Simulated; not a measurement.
# 2H-MoSe2 monolayer in a perpendicular field, part 2 of 2

Aim: how the 2H-MoSe2 monolayer screens a field along its normal, and what the field does to its bands. A positive field points along +c.

Plane-wave DFT, r2SCAN-D4, built-in PAW (the session's first sound run).

So far. Step 13 (Same geometry, cutoff 420 eV, functional LDA (run 2)): The dipole is -0.0291 e·Å.

## (14) Response at this level

This step: plane-wave DFT, LDA, built-in PAW; response to a field along the normal, atoms held.

The two signs of the field give the slope at this level.

Numbers from this step:

| Property | Result |
| --- | --- |
| equivalent conductor thickness p/(ε₀AE) | 5.550 Å |

The induced dipole is that of a conductor 5.55 Å thick.

## (15) Same geometry, cutoff 420 eV, functional PBE

This step: plane-wave DFT, PBE, built-in PAW.

The geometry is kept and the functional is PBE; other changes against the main runs: SCF threshold 1.0e-10 → 1.0e-09 eV, cutoff 500 → 420, k-mesh 18×18×1 → 6×6×1 and no dispersion term, which doesn't act on the electrons.

Input file input.yaml:

```yaml
crystal:
  lattice:
    - [3.307309034, 0.0, 0.0]
    - [-1.653654517, 2.8642136416, 0.0]
    - [0.0, 0.0, 21.3112499804]
  atoms:
    - { symbol: Se, position: [0.3333333333, 0.6666666667, 0.4223121595] }
    - { symbol: Mo, position: [0.0, 0.0, 0.5] }
    - { symbol: Se, position: [0.3333333333, 0.6666666667, 0.5776878405] }
kpoints:
  mp_grid: { grid: [6, 6, 1] }
hamiltonian:
  xc: pbe
scf:
  occupations: { method: fermi_dirac, width: 0.05 }
  convergence: { dr2_threshold: 1.0e-09 }
efield:
  axis: 3
  dipole_correction: true
  ramp_position: 0.97
  ramp_width: 0.06
  amplitude: 0.1
output:
  write_potential: true
  write_density: true
  volumetric_format: npy
```

Command:

```
> dft run input.yaml --threads 4 --pin off --max-ram 6144MiB --backend cpu --events-out ev --progress --plain --runs-dir out
```

It took 2.5 s on 4 threads of AMD EPYC 7R43, shared host; peak memory 0.49 GiB; 8.6 s of CPU time.

The dipole is 0.0291 e·Å.

## (16) Same geometry, cutoff 420 eV, functional PBE (run 2)

input.yaml: that of step 15 with these lines changed.

```diff
@@ -21,3 +21,3 @@
   ramp_width: 0.06
-  amplitude: 0.1
+  amplitude: -0.1
 output:
```

It took 2.6 s on 4 threads; peak memory 0.48 GiB; 8.7 s of CPU time.

The dipole is -0.0291 e·Å.

## (17) Response at this level

This step: plane-wave DFT, PBE, built-in PAW; response to a field along the normal, atoms held.

The induced dipole is that of a conductor 5.55 Å thick.

## (18) Same geometry, cutoff 500 eV, functional r2SCAN

This step: plane-wave DFT, r2SCAN, built-in PAW.

The geometry is kept and the functional is r2SCAN; other changes against the main runs: SCF threshold 1.0e-10 → 1.0e-09 eV, k-mesh 18×18×1 → 6×6×1 and no dispersion term, which doesn't act on the electrons.

input.yaml: that of step 16 with these lines changed.

```diff
@@ -12,3 +12,3 @@
 hamiltonian:
-  xc: pbe
+  xc: r2scan
 scf:
@@ -21,3 +21,3 @@
   ramp_width: 0.06
-  amplitude: -0.1
+  amplitude: 0.1
 output:
```

Elapsed: 6.2 s, on 4 threads; peak memory 0.83 GiB.

The dipole is 0.0287 e·Å.

## (19) Same geometry, cutoff 500 eV, functional r2SCAN (run 2)

input.yaml: that of step 18 with these lines changed.

```diff
@@ -21,3 +21,3 @@
   ramp_width: 0.06
-  amplitude: 0.1
+  amplitude: -0.1
 output:
```

The job ended after 5.5 s (4 threads; peak memory 0.84 GiB; 20 s of CPU time).

The dipole is -0.0287 e·Å.

## (20) Response at this level

This step: plane-wave DFT, r2SCAN, built-in PAW; response to a field along the normal, atoms held.

The induced dipole is that of a conductor 5.49 Å thick.

## (21) Same geometry, cutoff 420 eV, functional HSE06

This step: plane-wave DFT, HSE06, built-in PAW.

The geometry is kept and the functional is HSE06; other changes against the main runs: SCF threshold 1.0e-10 → 1.0e-09 eV, cutoff 500 → 420, k-mesh 18×18×1 → 6×6×1 and no dispersion term, which doesn't act on the electrons.

input.yaml: that of step 19 with these lines changed.

```diff
@@ -12,3 +12,3 @@
 hamiltonian:
-  xc: r2scan
+  xc: hse06
 scf:
@@ -21,3 +21,3 @@
   ramp_width: 0.06
-  amplitude: -0.1
+  amplitude: 0.1
 output:
```

Run time: 37 s. Hardware: 4 threads; peak memory 2.4 GiB; 2.3 min of CPU time.

A gap read on the k-mesh alone can miss the band edges.

The dipole is 0.0287 e·Å.

## (22) Same geometry, cutoff 420 eV, functional HSE06 (run 2)

input.yaml: that of step 21 with these lines changed.

```diff
@@ -21,3 +21,3 @@
   ramp_width: 0.06
-  amplitude: 0.1
+  amplitude: -0.1
 output:
```

The job ended after 33 s (4 threads; peak memory 2.4 GiB).

The dipole is -0.0287 e·Å.

## (23) Side by side

Times are for 4 threads of AMD EPYC 7R43, shared host. The series side by side:

```csv
no.,functional,field,dipole along the normal (e·Å),time,memory (GiB)
1,lda,0.1 V/Å,0.02906,1.7 s,0.49
2,lda,-0.1 V/Å,-0.02906,2.5 s,0.48
3,pbe,0.1 V/Å,0.02906,2.5 s,0.49
4,pbe,-0.1 V/Å,-0.02906,2.6 s,0.48
5,r2scan,0.1 V/Å,0.02872,6.2 s,0.83
6,r2scan,-0.1 V/Å,-0.02872,5.5 s,0.84
7,hse06,0.1 V/Å,0.02874,37 s,2.4
8,hse06,-0.1 V/Å,-0.02874,33 s,2.4
```

## (24) Response at this level

This step: plane-wave DFT, HSE06, built-in PAW; response to a field along the normal, atoms held.

The induced dipole is that of a conductor 5.49 Å thick.

## (25) A changed input: efield.amplitude = 0.3

This step: plane-wave DFT, r2SCAN-D4, built-in PAW.

A run with a changed input: it repeats the earlier run at 0.1 V/Å with efield.amplitude from 0.1 to 0.3.

input.yaml, the sections that differ from step 22:

```yaml
kpoints:
  mp_grid: { grid: [18, 18, 1] }
  band_path:
    path: [[0, 0, 0], [0.5, 0, 0], [0.33333333, 0.33333333, 0], [0, 0, 0]]
    npoints: 16
hamiltonian:
  xc: r2scan
  dispersion: d4
scf:
  occupations: { method: fermi_dirac, width: 0.05 }
  convergence: { dr2_threshold: 1.0e-10 }
efield:
  axis: 3
  dipole_correction: true
  ramp_position: 0.97
  ramp_width: 0.06
  amplitude: 0.3
# crystal, output: as in step 22
```

It took 26 s on 4 threads; peak memory 1 GiB.

This step gave:

```yaml
dipole_along_the_normal: 0.08621 e·Å
```

The electronic bands at the labelled points (eV, zero at the Fermi level of the run, which the smearing sets inside the gap):

```
  point  band 20  band 21  band 22  band 23  band 24  band 25  band 26  band 27
      Γ    -2.70    -2.06    -2.06    -1.00     2.24     2.24     2.49     2.49
halfway    -3.04    -2.34    -2.19    -1.57     1.24     1.61     2.02     3.08
      M    -3.74    -2.78    -1.57    -1.50     1.23     1.68     3.09     3.50
halfway    -3.92    -3.18    -2.78    -1.06     1.16     1.98     2.54     3.53
      K    -4.37    -3.85    -3.03    -0.78     0.77     2.05     2.51     3.92
halfway    -3.86    -2.63    -1.87    -1.54     1.03     1.57     1.78     3.34
      Γ    -2.70    -2.06    -2.06    -1.00     2.24     2.24     2.49     2.49
```

| quantity | this run | earlier run | difference |
| --- | --- | --- | --- |
| dipole along the normal (e·Å) | 0.08621 | 0.02873 | 0.057 |
| gap along the path (eV) | 1.557 | 1.557 | 3.3e-5 |
| smallest direct gap along the path (eV) | 1.557 | 1.557 | 3.3e-5 |

The applied field differs, and the slope found earlier predicts a dipole of 0.0862 e·Å; this run gives 0.0862 e·Å, in line with it.

## (26) Varying the input

Another changed input: it repeats the earlier run at 0.1 V/Å with efield.amplitude from 0.1 to -0.1 and efield.dipole_correction from true to false.

input.yaml: that of step 25 with these lines changed.

```diff
@@ -22,6 +22,6 @@
   axis: 3
-  dipole_correction: true
+  dipole_correction: false
   ramp_position: 0.97
   ramp_width: 0.06
-  amplitude: 0.3
+  amplitude: -0.1
 output:
```

Run time: 26 s. Hardware: 4 threads; peak memory 1 GiB.

```csv
quantity,this run,earlier run,difference
dipole along the normal (e·Å),-0.03869,0.02873,-0.067
gap along the path (eV),1.557,1.557,3.0e-6
smallest direct gap along the path (eV),1.557,1.557,3.0e-6
```

The applied field differs, and the slope found earlier predicts a dipole of -0.0288 e·Å; this run gives -0.0387 e·Å, 0.0099 e·Å less.

With the dipole correction off, the periodic images add a field of their own to the typed one.

These numbers are not those of the isolated slab.

## (27) Outcome

| Item | Value |
| --- | --- |
| gap without field | 1.56 eV |
| ionisation energy, upper face | 5.55 eV |
| electron affinity, upper face | 4.00 eV |
| equivalent conductor thickness, atoms held | 5.49 Å |
| equivalent conductor thickness, atoms relaxed | 5.49 Å |
| equivalent conductor thickness, LDA | 5.55 Å |
| equivalent conductor thickness, PBE | 5.55 Å |
| equivalent conductor thickness, r2SCAN | 5.49 Å |
| equivalent conductor thickness, HSE06 | 5.49 Å |

In words: The induced dipole equals that of a perfect conductor 5.49 Å thick, while the outer atoms lie 3.31 Å apart; an out-of-plane ε follows only once a thickness t is chosen, by 1 − 1/ε = 5.49 Å / t. The gap stays within 0.01 eV of 1.56 eV over the fields run, up to 0.5 V/Å in size. Across the functionals the thickness runs from 5.49 to 5.55 Å; those runs use a coarser k-mesh, so they are to be compared with each other. The measured quasiparticle gap below is for a layer on a substrate, whose screening lowers it, so a free-standing Kohn-Sham gap can come near it by a cancelling of errors. Semilocal functionals give gaps that are too small, and excitons are not included. Spin-orbit coupling is left out, which matters for the bands of elements this heavy.

Comparison with the measured values:

```
                                                                           quantity  measured        r2SCAN-D4  HSE06, on the mesh
band gap (electronic (quasiparticle) gap, monolayer, monolayer on a substrate) (eV)      2.22  1.56 (-0.66 eV)     1.91 (-0.31 eV)
```

Measured values from pmc:9359982 (2022).

**Verdict.** The band gap is off by -0.66 eV at r2SCAN-D4: a clear miss. Of the levels listed, nearest comes HSE06, on the mesh (-0.31 eV). Local and semilocal functionals usually give gaps below the measured ones. Zero-point and thermal motion shift the measured gap.

[Logs are printed without paths, hosts, clocks, repeated set-up lines and the standing remarks that a program may print on its own settings, such as how far it seeks lower states.]

[Hosts, paths, dates, database ids (printed as entryN), source tags and the programs' standing remarks are cut or masked in the printed files.]

[Maps of the electrostatic potential energy from the program leave out the sawtooth potential of an applied field or a dipole correction, so their vacuum need not be flat; planar profiles and work functions include it.]
